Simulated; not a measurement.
## HfS2 (P-3m1): stress along the axis against strain, fitted and tested on a withheld row

System: HfS2 (P-3m1), 2 S and 1 Hf in the cell. From the study “HfS2 (P-3m1): modes against uniaxial strain along c”.

Method: DFT PBE+D3(BJ), scalar-relativistic, plane waves, PAW; PAW set soft_1. Settings shared by all rows: cutoff 420 eV. Spin-orbit coupling is left out, which can matter for the heavy elements here. Only the zone centre was solved, so an instability at another wavevector cannot show here.

Stress is positive in compression; energies are extrapolated to zero smearing, and E0 is that at rest; the edges not held and the atoms are relaxed in each cell.

The table, with one value held back:

```csv
strain (%),stress along the axis (GPa)
-4,2.283
-3,1.598
-2,0.991
-1,0.460
0,0.000
1,-0.391
2,?
3,-0.997
4,-1.222
```

Q: Choose a law, fit it, and give the withheld stress along the axis (strain = 2 %).

**Law.** Hooke's law makes the stress proportional to the strain at first, and higher-order elasticity bends the line, so a cubic is fitted; stress is positive in compression. In symbols, σ = c0 + c1 x + c2 x² + c3 x³, x in %, with stress along the axis in GPa.

**Fit.** Least squares on 8 rows gives c0 = 0.0013455, c1 = -0.42516, c2 = 0.033115 and c3 = -8.1140e-4.

```csv
strain (%),computed,fit,computed − fit
-4,2.283,2.2838,-0.0008
-3,1.598,1.5968,0.0012
-2,0.991,0.9906,0.0004
-1,0.460,0.4604,-0.0004
0,0.000,0.0013,-0.0013
1,-0.391,-0.3915,0.0005
3,-0.997,-0.9980,0.0010
4,-1.222,-1.2214,-0.0006
```

The slope at zero strain gives a Young’s modulus of −100 c1 = 42.5 GPa along c.

**Prediction.** At strain = 2 % the law predicts -0.7230 GPa. The computed value is -0.722 GPa, 0.0010 above the prediction (0.1 % of it). The row lies between fitted rows, so this is an interpolation. The miss is about equal to the rms residual of the fit, 0.0009.

Wall times in the study that this comes from, which may hold more runs than are used here (PBE+D3(BJ), HfS2, 3 atoms, cutoff 420 eV), all on 4 threads of Arm Neoverse V2, shared host:

| run | k-mesh | runs | wall time |
| --- | --- | --- | --- |
| cell relaxation | 9×9×6 | 1 | 12 s |
| cell relaxation | 12×12×8 | 9 | 10 to 32 s each |
| DFPT phonons | 12×12×8 | 9 | 2.1 to 2.2 min each |

[Logs are printed without paths, hosts, clocks, repeated set-up lines and the standing remarks that a program may print on its own settings, such as how far it seeks lower states.]

[Hosts, paths, dates, database ids (printed as entryN), source tags and the programs' standing remarks are cut or masked in the printed files.]
